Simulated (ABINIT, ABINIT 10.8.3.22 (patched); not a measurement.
## Be2C (Fm-3m): Bethe-Salpeter spectra with ABINIT

Aim: the absorption spectrum of Be2C (Fm-3m) with electron-hole interaction, and what each part of the kernel does.

Calculated with ABINIT 10.8.3.22 (patched build); PBE and many-body steps on it, plane waves.

This is a report of a sequence of runs, with most program output left out.

The database entry behind the starting cell differs from later determinations by our own check (0.1 to 0.3 % short, probably kX units), so it need not match the best structure at ambient conditions.

## (1) Set-up

Symmetry: Fm-3m, No. 225, cubic system. The conventional cell has a = 4.330 Å, b = 4.330 Å, c = 4.330 Å, α = 90.00°, β = 90.00°, γ = 90.00°. Be has 4 C at 1.87 Å nearest. Nearest to C lie 8 Be at 1.87 Å. Farther neighbours are not listed.

The cell and positions come from the Crystallography Open Database and are kept as given unless a step says otherwise.

## (2) Empty states on the mesh, 4×4×4 mesh, 28 bands

This step: ABINIT 10.8.3.22 (patched build); DFT, PBE, plane waves, norm-conserving pseudopotentials.

The sums over transitions need many empty states on a uniform mesh; this step solves for them.

run.abi reads:

```
acell 3*1.0 Angstrom
rprim 
  -0.000000000000 2.165000000000 2.165000000000
  2.165000000000 -0.000000000000 2.165000000000
  2.165000000000 2.165000000000 -0.000000000000
ntypat 2
znucl 4 6
natom 3
typat 1 1 2
xred 
  0.250000000000 0.250000000000 0.250000000000
  0.750000000000 0.750000000000 0.750000000000
  0.000000000000 0.000000000000 0.000000000000
pp_dirpath "pseudos"
pseudos "Be.upf, C.upf"
ecut 38
ngkpt 4 4 4
nshiftk 1
shiftk 0 0 0
kptopt 1
chksymbreak 0
iscf -2
irdden 1
istwfk *1
nband 28
nbdbuf 4
tolwfr 1e-09
nstep 60
prtvol 0
indata_prefix "in"
outdata_prefix "out"
tmpdata_prefix "tmp"
```

Started as:

```console
$ abinit run.abi > log
```

Wall time 7.4 s (1 MPI rank of Intel Xeon Platinum 8259CL at 2.50GHz (Skylake/Cascade Lake), shared host); peak memory 0.06 GiB.

Numbers from this step:

```yaml
gap: 1.174 eV
k_of_the_valence_top: 0, 0, 0
k_of_the_conduction_bottom: 0.5, 0.5, 0
least_direct_gap: 4.172 eV
k_points_computed: 8
lowest_point_of_the_top_converged_band_above_the_valence_top: 37.99 eV
```

On this mesh the gap is 1.174 eV.

The density comes from a self-consistent run that is not shown.

## (3) Screening, 4×4×4 mesh, 24 bands, screening to 119.7 eV

The RPA dielectric matrix is built and inverted for each q.

This step: RPA screening on PBE, plane waves, norm-conserving pseudopotentials.

run.abi: that of step 2 with these lines changed.

```diff
@@ -21,10 +21,11 @@
 chksymbreak 0
-iscf -2
-irdden 1
 istwfk *1
-nband 28
-nbdbuf 4
-tolwfr 1e-09
-nstep 60
-prtvol 0
+occopt 1
+irdwfk 1
+optdriver 3
+nband 24
+ecuteps 4.4
+inclvkb 2
+awtr 1
+symchi 1
 indata_prefix "in"
```

Started as:

```console
$ abinit run.abi > log
```

The job ended after 6.5 s (1 MPI rank; peak memory 0.11 GiB).

This step gave:

```yaml
eps_infinity_with_local_fields_on_this_mesh_along_the_program_s_q_direction: 8.250
the_same_without_local_fields: 9.011
plasma_frequency: 28.55 eV
plane_waves_in_the_screening_matrix: 59
```

Local fields lower ε∞ by 8 %. On a Γ-centred mesh this coarse the value itself is usually too large, while a short band sum pulls it down.

## (4) Self-energy, 4×4×4 mesh, 24 bands, screening to 119.7 eV

The self-energy is evaluated for the states that the input lists, and the levels follow from it, in one-shot runs by the linearised quasiparticle equation.

This step: G0W0 on PBE, plane waves, norm-conserving pseudopotentials.

run.abi: that of step 3 with these lines changed.

```diff
@@ -24,8 +24,17 @@
 irdwfk 1
-optdriver 3
+optdriver 4
 nband 24
+gwcalctyp 0
+ecutsigx 38
+symsigma 1
+nkptgw 2
+kptgw 
+  0.0000000000 0.0000000000 0.0000000000
+  0.5000000000 0.5000000000 0.0000000000
+bdgw 
+  4 9
+  5 8
 ecuteps 4.4
-inclvkb 2
-awtr 1
-symchi 1
+irdscr 1
+ppmodel 1
 indata_prefix "in"
```

Started as:

```console
$ abinit run.abi > log
```

The job ended after 3.7 s (1 MPI rank; peak memory 0.12 GiB).

Numbers from this step:

- G0W0 gap on the points computed: 1.619 eV
- starting gap on the mesh: 1.174 eV
- k of the valence top: 0, 0, 0
- k of the conduction bottom: 0.5, 0.5, 0
- least direct G0W0 gap on the computed points: 5.113 eV

The gap on the mesh goes from 1.17 eV to 1.62 eV, a correction of +0.44 eV.

The gap opens by 0.445 eV; the next steps shift the empty bands rigidly by 0.445 eV. The least direct G0W0 gap is 5.113 eV, so this shift leaves the direct transitions −0.50 eV off.

## (5) Excitons

Optical absorption needs the electron-hole interaction, solved here in a basis of vertical transitions on the mesh.

This step: Bethe-Salpeter equation on PBE with a scissors shift, plane waves, norm-conserving pseudopotentials.

run.abi: that of step 4 with these lines changed.

```diff
@@ -24,17 +24,17 @@
 irdwfk 1
-optdriver 4
-nband 24
-gwcalctyp 0
-ecutsigx 38
-symsigma 1
-nkptgw 2
-kptgw 
-  0.0000000000 0.0000000000 0.0000000000
-  0.5000000000 0.5000000000 0.0000000000
-bdgw 
-  4 9
-  5 8
-ecuteps 4.4
+optdriver 99
+bs_calctype 1
+mbpt_sciss 0.445 eV
+bs_loband 4
+nband 9
+bs_exchange_term 1
+bs_coulomb_term 11
+bs_coupling 0
+bs_algorithm 1
+bs_freq_mesh 0 11 0.1 eV
+zcut 0.15 eV
+ecuteps 4
+ecutwfn 19
+inclvkb 2
 irdscr 1
-ppmodel 1
 indata_prefix "in"
```

Started as:

```console
$ abinit run.abi > log
```

Run time: 14 s. Hardware: 1 MPI rank; peak memory 0.07 GiB.

Numbers from this step:

```yaml
direct_gap_of_the_transition_levels: 4.616 eV
transitions_in_the_window: 576
first_strong_exciton_over_a_fiftieth_of_the_strongest_listed: 4.190 eV
lowest_state: 4.171 eV
binding_of_the_lowest_state_below_the_direct_gap: 0.4453 eV
coulomb_term_of_one_mesh_cell: 0.4543 eV
```

The binding is 0.98 times the screened Coulomb term of one mesh cell (0.45 eV), so it is not shown settled.

The lowest state lies at 4.171 eV, 0.445 eV under the direct gap.

Lines within 3 meV are set at the lowest of them, and the highest group, which the list may cut short, is left out. Lines of the exciton spectrum (strongest = 100):

```csv
position (eV),lines merged,"oscillator strength, relative"
4.171,3,0.0
4.175,2,0.0
4.190,4,100
5.895,1,0.1
5.899,2,13
5.907,1,29
5.915,2,34
```

The ε₂ has structure finer than the step of the table below, so its rows give means over 0.5 eV, whole bins alone (the curve runs from 0 to 10.9 eV). Peaks (eV: height): BSE 4.20: 19.4, 5.90: 17.5, 6.70: 57.0; no electron-hole interaction 4.60: 15.8, 7.80: 71.5; Kohn-Sham, no shift 4.20: 15.5, 7.30: 71.3.

Mean over the three Cartesian directions of q; broadening 0.15 eV; transition window only. Limits: finite bands, cutoff and mesh; coarse k mesh; exciton not shown settled in the k mesh. Table of ε₂ by photon energy; means over each step:

```csv
photon energy (eV),BSE,no electron-hole interaction,"Kohn-Sham, no shift"
0.5,0.0324,0.0226,0.0283
1.0,0.0685,0.0471,0.0597
1.5,0.113,0.0762,0.0984
2.0,0.176,0.114,0.152
2.5,0.278,0.168,0.239
3.0,0.493,0.260,0.423
3.5,1.26,0.463,1.10
4.0,9.33,1.29,8.07
4.5,6.17,9.02,4.65
5.0,1.88,3.62,1.44
5.5,4.23,1.44,2.94
6.0,12.9,3.57,7.80
6.5,34.1,7.75,18.0
7.0,41.4,21.0,36.1
7.5,17.5,39.3,39.5
8.0,7.06,34.0,11.8
8.5,4.24,11.3,4.53
9.0,2.27,4.26,3.72
9.5,0.944,3.36,1.29
10.0,1.93,1.30,2.34
10.5,2.33,2.43,2.84
```

## (6) Triplet (no exchange term)

run.abi: that of step 5 with these lines changed.

```diff
@@ -29,3 +29,3 @@
 nband 9
-bs_exchange_term 1
+bs_exchange_term 0
 bs_coulomb_term 11
@@ -33,3 +33,3 @@
 bs_algorithm 1
-bs_freq_mesh 0 11 0.1 eV
+bs_freq_mesh 0 9 0.05 eV
 zcut 0.15 eV
```

Started as:

```console
$ abinit run.abi > log
```

Run time: 15 s. Hardware: 1 MPI rank; peak memory 0.07 GiB.

The lowest triplet lies at 4.151 eV; without spin-orbit coupling triplets are dark, so no spectrum is read.

## (7) Beyond Tamm-Dancoff

run.abi: that of step 6 with these lines changed.

```diff
@@ -29,5 +29,5 @@
 nband 9
-bs_exchange_term 0
+bs_exchange_term 1
 bs_coulomb_term 11
-bs_coupling 0
+bs_coupling 1
 bs_algorithm 1
```

Started as:

```console
$ abinit run.abi > log
```

It took 36 s on 1 MPI rank; peak memory 0.11 GiB.

This step gave:

```
direct gap of the transition levels              : 4.616 eV
transitions in the window                        : 576
lowest state                                     : 4.17 eV
binding of the lowest state below the direct gap : 0.4463 eV
Coulomb term of one mesh cell                    : 0.4543 eV
```

The binding is 0.98 times the screened Coulomb term of one mesh cell (0.45 eV), so it is not shown settled.

The lowest state lies at 4.170 eV, 0.446 eV under the direct gap.

The ε₂ has structure finer than the step of the table below, so its rows give means over 0.25 eV, whole bins alone (the curve runs from 0 to 9 eV). Peaks (eV: height): BSE 4.200: 18.7, 5.900: 17.2, 6.650: 58.1; no electron-hole interaction 4.600: 15.8, 7.750: 71.8; Kohn-Sham, no shift 4.150: 15.7, 7.350: 72.0.

Mean over the three Cartesian directions of q; broadening 0.15 eV; transition window only. Limits: finite bands, cutoff and mesh; coarse k mesh; exciton not shown settled in the k mesh. Table of ε₂ by photon energy; means over each step:

```csv
photon energy (eV),BSE,no electron-hole interaction,"Kohn-Sham, no shift"
0.25,0.0154,0.0111,0.0139
0.50,0.0312,0.0225,0.0282
0.75,0.0478,0.0344,0.0433
1.00,0.0658,0.0470,0.0595
1.25,0.0858,0.0607,0.0774
1.50,0.109,0.0759,0.0979
1.75,0.136,0.0931,0.122
2.00,0.169,0.113,0.151
2.25,0.210,0.137,0.188
2.50,0.266,0.167,0.236
2.75,0.344,0.205,0.305
3.00,0.465,0.257,0.411
3.25,0.674,0.331,0.597
3.50,1.11,0.449,0.992
3.75,2.38,0.664,2.17
4.00,8.43,1.15,7.91
4.25,14.5,2.76,11.8
4.50,4.52,10.3,3.52
4.75,2.08,9.67,1.67
5.00,1.73,2.80,1.37
5.25,2.07,1.54,1.57
5.50,3.47,1.38,2.49
5.75,9.70,1.69,6.57
6.00,14.0,2.95,8.49
6.25,11.8,7.98,6.69
6.50,34.1,7.53,16.2
6.75,47.4,7.48,33.0
7.00,38.9,20.9,30.2
7.25,33.6,33.1,58.2
7.50,15.1,32.3,39.1
7.75,6.22,62.6,12.8
8.00,6.39,29.3,12.9
8.25,7.17,11.6,8.31
8.50,3.18,13.1,3.75
8.75,2.65,6.65,4.58
```

## (8) RPA with local fields (no direct term)

run.abi: that of step 7 with these lines changed.

```diff
@@ -30,6 +30,6 @@
 bs_exchange_term 1
-bs_coulomb_term 11
-bs_coupling 1
-bs_algorithm 1
-bs_freq_mesh 0 9 0.05 eV
+bs_coulomb_term 0
+bs_coupling 0
+bs_algorithm 2
+bs_freq_mesh 0 11 0.1 eV
 zcut 0.15 eV
@@ -39,2 +39,4 @@
 irdscr 1
+bs_haydock_niter 300
+bs_haydock_tol -0.02 0
 indata_prefix "in"
```

Started as:

```console
$ abinit run.abi > log
```

Run time: 2.2 s. Hardware: 1 MPI rank; peak memory 0.06 GiB.

Numbers from this step:

- direct gap of the transition levels: 4.616 eV
- transitions in the window: 576

Mean over the three Cartesian directions of q; broadening 0.15 eV; transition window only. Limits: finite bands, cutoff and mesh; coarse k mesh. Table of ε₂ by photon energy; read off at these points:

```csv
photon energy (eV),BSE,no electron-hole interaction,"Kohn-Sham, no shift"
0.00,0,0,0
0.30,0.012,0.0134,0.0167
0.60,0.0243,0.0272,0.0341
0.90,0.0373,0.0418,0.0527
1.20,0.0515,0.0578,0.0736
1.50,0.0675,0.0758,0.0977
1.80,0.0859,0.0967,0.127
2.10,0.108,0.122,0.164
2.40,0.136,0.154,0.214
2.70,0.172,0.196,0.288
2.90,0.204,0.233,0.360
3.20,0.272,0.312,0.542
3.50,0.384,0.445,0.963
3.80,0.609,0.715,2.46
4.10,1.22,1.47,13.1
4.40,4.18,5.38,5.16
4.60,13.3,15.8,2.25
4.70,12.4,12.3,1.76
5.00,2.50,2.60,1.35
5.30,1.27,1.43,1.64
5.60,1.19,1.42,3.20
5.90,1.70,2.14,10.8
6.20,4.71,6.34,5.96
6.50,6.18,7.03,14.6
6.80,4.57,8.02,33.5
7.10,12.7,31.9,32.1
7.40,26.8,28.8,62.7
7.70,39.1,63.5,13.5
7.90,77.9,47.1,10.9
8.00,51.1,25.9,13.5
8.20,17.2,11.6,9.89
8.50,14.2,14.6,3.55
8.80,14.4,5.06,5.28
9.10,4.75,3.51,2.45
9.40,5.79,4.72,1.25
9.70,1.90,1.57,1.27
10.00,1.28,1.15,3.02
10.30,1.68,1.93,2.33
10.60,3.72,2.31,3.00
10.90,3.47,3.43,1.49
```

## (9) Model screening

run.abi: that of step 8 with these lines changed.

```diff
@@ -30,3 +30,3 @@
 bs_exchange_term 1
-bs_coulomb_term 0
+bs_coulomb_term 21
 bs_coupling 0
@@ -38,3 +38,4 @@
 inclvkb 2
-irdscr 1
+mdf_epsinf 8.25
+irdden 1
 bs_haydock_niter 300
```

Started as:

```console
$ abinit run.abi > log
```

Wall time 14 s (1 MPI rank); peak memory 0.07 GiB.

This step gave:

```
direct gap of the transition levels : 4.616 eV
transitions in the window           : 576
Coulomb term of one mesh cell       : 0.4543 eV
```

## (10) Empty states on the mesh, 6×6×6 mesh, 21 bands

This step: DFT, PBE, plane waves, norm-conserving pseudopotentials.

run.abi reads:

```
acell 3*1.0 Angstrom
rprim 
  -0.000000000000 2.165000000000 2.165000000000
  2.165000000000 -0.000000000000 2.165000000000
  2.165000000000 2.165000000000 -0.000000000000
ntypat 2
znucl 4 6
natom 3
typat 1 1 2
xred 
  0.250000000000 0.250000000000 0.250000000000
  0.750000000000 0.750000000000 0.750000000000
  0.000000000000 0.000000000000 0.000000000000
pp_dirpath "pseudos"
pseudos "Be.upf, C.upf"
ecut 38
ngkpt 6 6 6
nshiftk 1
shiftk 0.11 0.21 0.31
kptopt 3
chksymbreak 0
iscf -2
irdden 1
istwfk *1
nband 21
nbdbuf 4
tolwfr 1e-09
nstep 60
prtvol 0
indata_prefix "in"
outdata_prefix "out"
tmpdata_prefix "tmp"
```

Started as:

```console
$ abinit run.abi > log
```

The job ended after 1.8 min (1 MPI rank; peak memory 0.17 GiB).

Numbers from this step:

| Property | Result |
| --- | --- |
| gap | 1.307 eV |
| k of the valence top | 0.0183, 0.035, 0.0517 |
| k of the conduction bottom | 0.0183, -0.465, -0.4483 |
| least direct gap | 4.245 eV |
| k points computed | 216 |
| lowest point of the top converged band, above the valence top | 22.82 eV |

On this mesh the gap is 1.307 eV.

## (11) Denser, shifted k mesh (6×6×6)

This step: Bethe-Salpeter equation on PBE with a scissors shift, plane waves, norm-conserving pseudopotentials.

run.abi: that of step 10 with these lines changed.

```diff
@@ -21,10 +21,23 @@
 chksymbreak 0
-iscf -2
+istwfk *1
+occopt 1
+irdwfk 1
+optdriver 99
+bs_calctype 1
+mbpt_sciss 0.445 eV
+bs_loband 4
+nband 9
+bs_exchange_term 1
+bs_coulomb_term 21
+bs_coupling 0
+bs_algorithm 2
+bs_freq_mesh 0 11 0.1 eV
+zcut 0.15 eV
+ecuteps 3
+ecutwfn 19
+inclvkb 2
+mdf_epsinf 8.25
 irdden 1
-istwfk *1
-nband 21
-nbdbuf 4
-tolwfr 1e-09
-nstep 60
-prtvol 0
+bs_haydock_niter 300
+bs_haydock_tol -0.02 0
 indata_prefix "in"
```

Started as:

```console
$ abinit run.abi > log
```

It took 96 s on 1 MPI rank; peak memory 0.34 GiB.

This step gave:

```yaml
direct_gap_of_the_transition_levels: 4.689 eV
transitions_in_the_window: 1944
coulomb_term_of_one_mesh_cell: 0.3029 eV
```

## (12) Empty states on the mesh, 8×8×8 mesh, 21 bands

This step: DFT, PBE, plane waves, norm-conserving pseudopotentials.

run.abi reads:

```
acell 3*1.0 Angstrom
rprim 
  -0.000000000000 2.165000000000 2.165000000000
  2.165000000000 -0.000000000000 2.165000000000
  2.165000000000 2.165000000000 -0.000000000000
ntypat 2
znucl 4 6
natom 3
typat 1 1 2
xred 
  0.250000000000 0.250000000000 0.250000000000
  0.750000000000 0.750000000000 0.750000000000
  0.000000000000 0.000000000000 0.000000000000
pp_dirpath "pseudos"
pseudos "Be.upf, C.upf"
ecut 38
ngkpt 8 8 8
nshiftk 1
shiftk 0.11 0.21 0.31
kptopt 3
chksymbreak 0
iscf -2
irdden 1
istwfk *1
nband 21
nbdbuf 4
tolwfr 1e-09
nstep 60
prtvol 0
indata_prefix "in"
outdata_prefix "out"
tmpdata_prefix "tmp"
```

Started as:

```console
$ abinit run.abi > log
```

The job ended after 4.8 min (1 MPI rank; peak memory 0.31 GiB).

This step gave:

```yaml
gap: 1.249 eV
k_of_the_valence_top: 0.0138, 0.0263, 0.0388
k_of_the_conduction_bottom: 0.0138, -0.4737, -0.4612
least_direct_gap: 4.213 eV
k_points_computed: 512
lowest_point_of_the_top_converged_band_above_the_valence_top: 22.76 eV
```

On this mesh the gap is 1.249 eV.

(Continued in part 2 of 2.)

[Paths, hosts, dates, memory and timing lines, banners, echoed tables and standing remarks are left out of the program output.]

[Logs are printed without paths, hosts, clocks, repeated set-up lines and the standing remarks that a program may print on its own settings, such as how far it seeks lower states.]

[Runs of the session that timed out or met a known fault of the program may be left out.]

[Hosts, paths, dates, database ids (printed as entryN), source tags and the programs' standing remarks are cut or masked in the printed files.]

[G0W0 gaps are taken among the corrected bands and points alone; a level outside them can change the order at an edge.]

[Where the unnamed code stands beside ABINIT at settings called matched, ABINIT's density can come from a denser mesh and the files from another edition; pairs whose starting gaps differed by over 0.03 eV were left out, so agreement reads better than it is.]
